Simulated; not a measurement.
# Charge state 0 of Sn_i (4-fold void) in SnO2 (P4_2/mnm), part 2 of 2

One charge state (0) of a self-interstitial in SnO2 (P4_2/mnm), run in a cell of 72 host atoms with 1 Sn put in.

Plane-wave PAW DFT, PBEsol; relaxation and single points of a defect supercell.

So far: Set-up; Relaxation, PBEsol.

### 3. Levels and charges at this geometry

Level of this step: plane-wave PAW DFT, PBEsol; single point of a neutral defect supercell on the structure relaxed with PBEsol; PAW set soft_1.

The relaxed structure is kept and the sampling changed to a 2×2×2 shifted mesh. This run also reports how far each state near the gap is spread.

The sampling is now a 2×2×2 shifted mesh.

The input, q0.point/input.yaml:

```yaml
crystal:
  checkpoint: "../q0.relax.run"
  host: checkpoint
basis:
  ecutwfc: 420
  xc_grid: 2
hamiltonian:
  xc: pbesol
  pseudopotentials: { kind: paw, paw: { folder: soft_1 }, xc_functional: pbe }
kpoints:
  mp_grid: { grid: [2, 2, 2], shift: [0.5, 0.5, 0.5] }
scf:
  occupations: { method: fermi_dirac, width: 0.01 }
  max_iter: 60
output:
  forces: true
  eigenvalues: true
  charged_corrections:
    epsilon: [4.6, 4.6, 4.91]
    static_epsilon: [13.48, 13.48, 10.41]
    defect_position: [0.25, 0.0, 0.727055]
  eigenstates: { localisation: true }
  populations: true
  band_densities: [{ bands: [v1, v1] }, { bands: [c1, c1] }]
  write_density: true
  write_potential: true
  volumetric_format: npy
checkpoint:
  read: "../q0.relax.run"
  write: "../q0.point.run"
  compress: false
  write_wavefunctions: false
  write_every: 100000
```

Command:

```
dft run input.yaml --threads 4 --pin off --max-ram 15073MiB --backend cpu --events-out ev --progress --plain --runs-dir out
```

Numbers of over 12 decimals in the logs are rounded to 6 here.

The program printed:

```text
[...]
crystal.checkpoint: the structure is that of <dir>, a `relax` run, at its step 33: its result, under pbesol at a charge of 0 e; 73 atoms read, 0 with a starting moment; crystal.structure_sha256 for this input is
[...]
Crystal: 73 atoms, lattice volume = 876.309 Å³
Basis set: ecut = 420 eV, 17113 PW (Γ), exchange–correlation on 128×128×144 points (8 copies of the dense FFT grid, shifted against one another)
Bands: 392, of which v1, the nominal top of the filled ones, is band 319 counted from 1 (318 counted from 0)
Symmetry: 1 space group operations
[...]
k-points: 4 of 8 (time reversal used)
[...]
Stability of the state it starts from, as read at its close in the unpolarized treatment: not read negative (Ritz values of 1 − χ₀K, real part plus size of imaginary part, from 1.1 to 1.2, by its mixing steps under no symmetry)
[...]
iter 1 solved again at ethr=1.33e-6 eV; its pass at ethr=3.10e-3 eV (dr2=8.48e-3 eV) is discarded
[...]
SCF iter   7: F=-175663.591587 eV  HF=-175663.591587 eV  |F-HF|=1.18e-8  |Δ(HF+E_count)|=   2.71e-8  Δρ=2.21e-6  dr2=3.62e-8  ethr=1.57e-11  ⟨swp⟩=12.0  Hψ=10387  notcnv=0
SCF 1 converged in 7 iterations: F = -175663.591587 eV  dr2 = 3.62e-8
[...]
SCF converged after 7 iterations
Free energy (F): -175663.591587 eV
[...]
Internal energy: -175663.591587 eV  (E = F + TS)
E sigma→0 (E₀):  -175663.591587 eV
Fermi energy:    12.464201 eV
[...]
--- Forces (eV/Å), atoms counted from 1 ---
  atom   1  Sn     0.00366273     0.00643418    -0.01410484
  atom   2  Sn    -0.01051310    -0.00799809     0.00786702
  [... 7 atoms left out ...]
  atom  10  O     -0.00368241     0.00894652    -0.00360480
  [... 3 atoms left out ...]
  atom  14  Sn     0.02020183     0.00747282    -0.01086645
  atom  15  O     -0.03197762    -0.03286801    -0.01778496
  atom  16  O     -0.02653128     0.01648247    -0.00991843
  [... 12 atoms left out ...]
  atom  29  O     -0.01086005    -0.00705952     0.01017001
  [... 1 atom left out ...]
  atom  31  Sn     0.00292225    -0.00469685     0.00084141
  [... 3 atoms left out ...]
  atom  35  O      0.01792663     0.00131633    -0.01889755
  atom  36  O     -0.02468066    -0.03620229    -0.02501310
  [... 13 atoms left out ...]
  atom  50  Sn     0.00000473    -0.00374042    -0.00541272
  [... 22 atoms left out ...]
  atom  73  Sn     0.02413998     0.01066022     0.00145554
  max |Σ_I F_I| component: 2.99e-6 eV/Å
--- Band table (eV) ---
[...]
[... further k-points left out ...]
--- Löwdin populations: 73 sites ---
  site symbol       q [e]
     0     Sn     12.2930
     1     Sn     12.3195
  [... 7 atoms left out ...]
     9      O      6.8025
  [... 3 atoms left out ...]
    13     Sn     12.3216
    14      O      6.8005
    15      O      6.7958
  [... 12 atoms left out ...]
    28      O      6.7995
  [... 1 atom left out ...]
    30     Sn     12.3784
  [... 3 atoms left out ...]
    34      O      6.7550
    35      O      6.7985
  [... 13 atoms left out ...]
    49     Sn     12.3128
  [... 22 atoms left out ...]
    72     Sn     12.6821
  spilling = 0.004922 (of n_electrons = 638.000000)
--- Band densities, each state counted as filled ---
  window                                       electrons  max residual (eV)  cut levels
  bands: [v1, v1]                               2.000000             1.6e-9           0
  bands: [c1, c1]                               2.000000             1.6e-4           0
```

The job ended after 1.8 min (4 threads of Arm Neoverse V2, shared host; peak memory 5.8 GiB).

The column dr2 measures how far the density is from self-consistency, as an energy; F and HF (Harris–Foulkes) agree once it is small.

Under PBEsol at a 2×2×2 shifted mesh the largest force component on this structure is 0.06 eV/Å.

From eigenstates.tsv, first k-point; energies on the run's zero. The participation number counts the atoms that a state is spread over, of 73; bands count from 0.

```
spin  band  energy (eV)  occupation  participation  largest share on  share
both   313        9.075        2.00           31.1               O10   0.07
both   314        9.122        2.00           19.1               O63   0.13
both   315        9.181        2.00           20.7               O48   0.10
both   316        9.451        2.00           33.6               O48   0.05
both   317       10.755        2.00           14.1              Sn13   0.13
both   318       11.953        2.00           61.2              Sn13   0.04
both   319       12.988        0.00           52.2              Sn13   0.04
both   320       13.190        0.00           59.8               Sn2   0.04
both   321       13.393        0.00           57.5              Sn14   0.04
both   322       13.754        0.00           26.8              Sn13   0.10
both   323       14.068        0.00           61.3              Sn19   0.03
```

Under PBEsol at the first k-point of a 2×2×2 shifted mesh, the highest filled state is spread over 61 of 73 atoms, and the lowest empty one, 1.04 eV above it, is spread over 52 of 73 atoms.

Valence electrons by atom (Löwdin), nearest atoms first, with the excess over far atoms of the same element, which can also hold differences between inequivalent host sites (the log counts sites from 0):

```
atom  distance from the centre (Å)  electrons  excess
Sn73                          1.51     12.682   0.375
 O35                          1.81      6.755  -0.046
 O36                          1.84      6.798  -0.002
 O15                          1.86      6.801   0.000
 O16                          2.12      6.796  -0.005
Sn50                          2.59     12.313   0.005
Sn31                          2.61     12.378   0.071
Sn14                          2.65     12.322   0.014
```

Smooth density of the highest filled band in the bc plane at fractional x = 0.250, through the centre, with atoms of Sn within 0.45 Å of it.

Ten steps, logarithmic in the rise over the least value, from '_' (-0.41 × 1e-2 Å⁻³) to '@' (4.88 × 1e-2 Å⁻³), each cell a mean:
```
==========++++++++====================++++++==========
++++++++**########**++++++++++====++++******++++==++++
++++++**##%%@@@@%%##**++++++++++++**************++++++
++++******%%@@@@%%******++++++++++****==__==****++++++
++++******%%@@@@%%****++++++++++++****++==++****++++++
++++++**##%%%%%%%%##**++++++++++++++**********++++++++
++++++++++********++++++++++++======++++**++++======++
========================================++============
========++++++++++++==================++++++==========
========++******++++==============++++******++++======
======++++++++++**++++==========++++****++****++++====
======++++++====++++++========++++****==::==****++++==
======++++++====++++++========++++****++==++****++====
======++++++++++++++++==========++++**********++++====
==========++++++++==================++++++++++========
============++++======================++++++==========
==========++++++++====================++++++==========
========++++++++++++==============++++******++++======
======++++++++++++++++==========++++****++****++++====
======++++++====++++++========++++****==::==****++++==
======++++++====++++++========++++****++==++****++====
========++********++============++++**********++++====
========++++****++++================++++++++++========
========++++++++++++====================++============
```
Columns run along b (9.5 Å), rows up along c (9.6 Å). Atoms in or near the plane, at fractional coordinates: Sn at (0.25, 0.17), Sn at (0.25, 0.49), Sn at (0.38, 0.83), Sn at (0.75, 0.16), Sn at (0.75, 0.50), Sn at (0.75, 0.83), Sn at (0.11, 0.83).

Smooth density of the lowest empty band in the bc plane at fractional x = 0.250, through the centre, with atoms of Sn within 0.45 Å of it.

Values in units of 1e-2 Å⁻³, 13 rows by 16 columns, each cell a mean:
```
0.6 0.8 0.6 0.2 0.1 0.5 0.8 0.7 0.3 0.0 0.1 0.4 0.5 0.2 0.0 0.2
1.8 1.3 1.0 0.5 0.3 1.0 1.1 1.9 0.8 0.3 0.9 0.9 0.7 1.1 0.4 0.5
1.8 1.0 0.8 0.5 0.3 0.9 0.8 1.9 0.8 0.3 1.0 0.7 0.5 1.2 0.4 0.6
0.8 1.1 0.8 0.2 0.1 0.6 1.0 0.9 0.3 0.1 0.2 0.6 0.7 0.2 0.1 0.2
0.1 0.0 0.1 0.1 0.1 0.1 0.0 0.1 0.0 0.0 0.0 0.1 0.1 0.0 0.0 0.0
0.0 0.0 0.2 0.2 0.2 0.2 0.1 0.0 0.0 0.1 0.2 0.4 0.4 0.3 0.1 0.0
0.0 0.1 0.2 0.1 0.1 0.2 0.1 0.0 0.0 0.1 0.3 0.1 0.0 0.3 0.1 0.0
0.0 0.0 0.1 0.1 0.1 0.1 0.0 0.0 0.0 0.0 0.1 0.1 0.2 0.1 0.0 0.0
0.0 0.0 0.0 0.1 0.1 0.0 0.0 0.0 0.0 0.0 0.1 0.0 0.0 0.1 0.0 0.0
0.0 0.0 0.1 0.1 0.1 0.1 0.0 0.0 0.0 0.0 0.1 0.1 0.1 0.1 0.0 0.0
0.0 0.1 0.2 0.1 0.1 0.2 0.1 0.0 0.0 0.1 0.3 0.1 0.0 0.3 0.1 0.0
0.0 0.0 0.2 0.2 0.2 0.2 0.1 0.0 0.0 0.1 0.3 0.3 0.3 0.3 0.1 0.0
0.0 0.0 0.1 0.1 0.1 0.1 0.0 0.0 0.0 0.0 0.0 0.1 0.2 0.1 0.0 0.0
```
Columns run along b (9.5 Å), rows up along c (9.6 Å). Atoms in or near the plane, at fractional coordinates: Sn at (0.25, 0.17), Sn at (0.25, 0.49), Sn at (0.38, 0.83), Sn at (0.75, 0.16), Sn at (0.75, 0.50), Sn at (0.75, 0.83), Sn at (0.11, 0.83).

Valence density in the bc plane at fractional x = 0.250, through the centre, with atoms of Sn within 0.45 Å of it. It is the smooth field of the valence electrons, not physical close to the nuclei.

Values in units of 1e0 e/Å³, 13 rows by 16 columns, each cell a mean:
```
0.1 0.3 0.3 0.2 0.2 0.3 0.3 0.1 0.1 0.2 0.3 0.4 0.4 0.3 0.2 0.1
0.5 4.0 4.0 0.7 0.5 2.9 4.7 0.9 0.1 0.1 0.5 4.5 5.7 0.9 0.2 0.1
0.6 4.7 4.7 0.8 0.6 3.4 5.6 1.1 0.1 0.1 0.5 5.3 6.8 1.1 0.2 0.1
0.1 0.4 0.4 0.2 0.2 0.4 0.5 0.2 0.1 0.1 0.3 0.5 0.6 0.3 0.2 0.1
0.1 0.2 0.3 0.2 0.2 0.2 0.2 0.1 0.0 0.2 0.4 0.3 0.3 0.4 0.2 0.1
0.0 0.1 0.3 2.0 2.5 0.5 0.1 0.1 0.0 0.1 0.3 2.3 2.9 0.5 0.1 0.0
0.0 0.1 0.6 6.9 8.7 1.3 0.1 0.0 0.0 0.1 0.6 6.8 8.6 1.3 0.1 0.0
0.0 0.1 0.3 1.5 1.9 0.5 0.1 0.0 0.0 0.1 0.3 1.3 1.6 0.4 0.2 0.0
0.1 0.2 0.4 0.3 0.3 0.4 0.2 0.1 0.1 0.3 0.5 0.3 0.3 0.5 0.3 0.1
0.0 0.1 0.3 1.0 1.3 0.4 0.2 0.0 0.0 0.1 0.3 0.9 1.1 0.4 0.2 0.1
0.0 0.1 0.6 6.6 8.4 1.3 0.1 0.0 0.0 0.1 0.6 6.4 8.2 1.2 0.1 0.0
0.0 0.1 0.4 2.7 3.5 0.6 0.1 0.0 0.0 0.1 0.4 3.0 3.9 0.7 0.1 0.0
0.1 0.2 0.3 0.2 0.2 0.3 0.2 0.1 0.0 0.2 0.3 0.3 0.3 0.3 0.2 0.1
```
Columns run along b (9.5 Å), rows up along c (9.6 Å). Atoms in or near the plane, at fractional coordinates: Sn at (0.25, 0.17), Sn at (0.25, 0.49), Sn at (0.38, 0.83), Sn at (0.75, 0.16), Sn at (0.75, 0.50), Sn at (0.75, 0.83), Sn at (0.11, 0.83).

### 4. Results

```
charge                                                                 : 0
total moment                                                           : none, the run has no spin polarisation
energy gained in the first finished relaxation of this state as set up : 10.16 eV, from the start as set up
largest displacement from the places given at the start                : 1.51 Å
neighbours of Sn73                                                     : O 1.98, O 2.02, O 2.02, O 2.11, Sn 2.58, O 3.00 Å
highest filled state at the first k-point                              : spread over 61 of 73 atoms
lowest empty state at the first k-point                                : 1.04 eV above it, spread over 52 of 73 atoms
```

In words: At charge 0 the cell relaxes by 10.16 eV from its start (a figure that depends in part on that start) in its first finished relaxation; after the last one (PBEsol) atoms stand up to 1.51 Å from the places given at the start; at the first k-point the highest filled state is spread over 61 of 73 atoms and the lowest empty one lies 1.04 eV above it. The energy fell by 10.162 eV from the randomly displaced start; against the sites as typed, Sn73 ends farthest off, by 1.51 Å, once the mean shift is taken out. Sn73 ends 1.51 Å from where it was put, so the defect's name tells the start alone. Keep in mind: PBEsol makes the gap too small and tends to spread out bound carriers; spin–orbit coupling, which can matter with heavy atoms, is left out.

[Logs are printed without paths, hosts, clocks, repeated set-up lines and the standing remarks that a program may print on its own settings, such as how far it seeks lower states.]

[Hosts, paths, dates, database ids (printed as entryN), source tags and the programs' standing remarks are cut or masked in the printed files.]

[A defect's name tells the site on which it was built; relaxed atoms can leave that site.]

[For some hosts the program warned that the k-mesh of the response run may be too coarse for force constants and the static dielectric constant; such warnings are not shown here.]
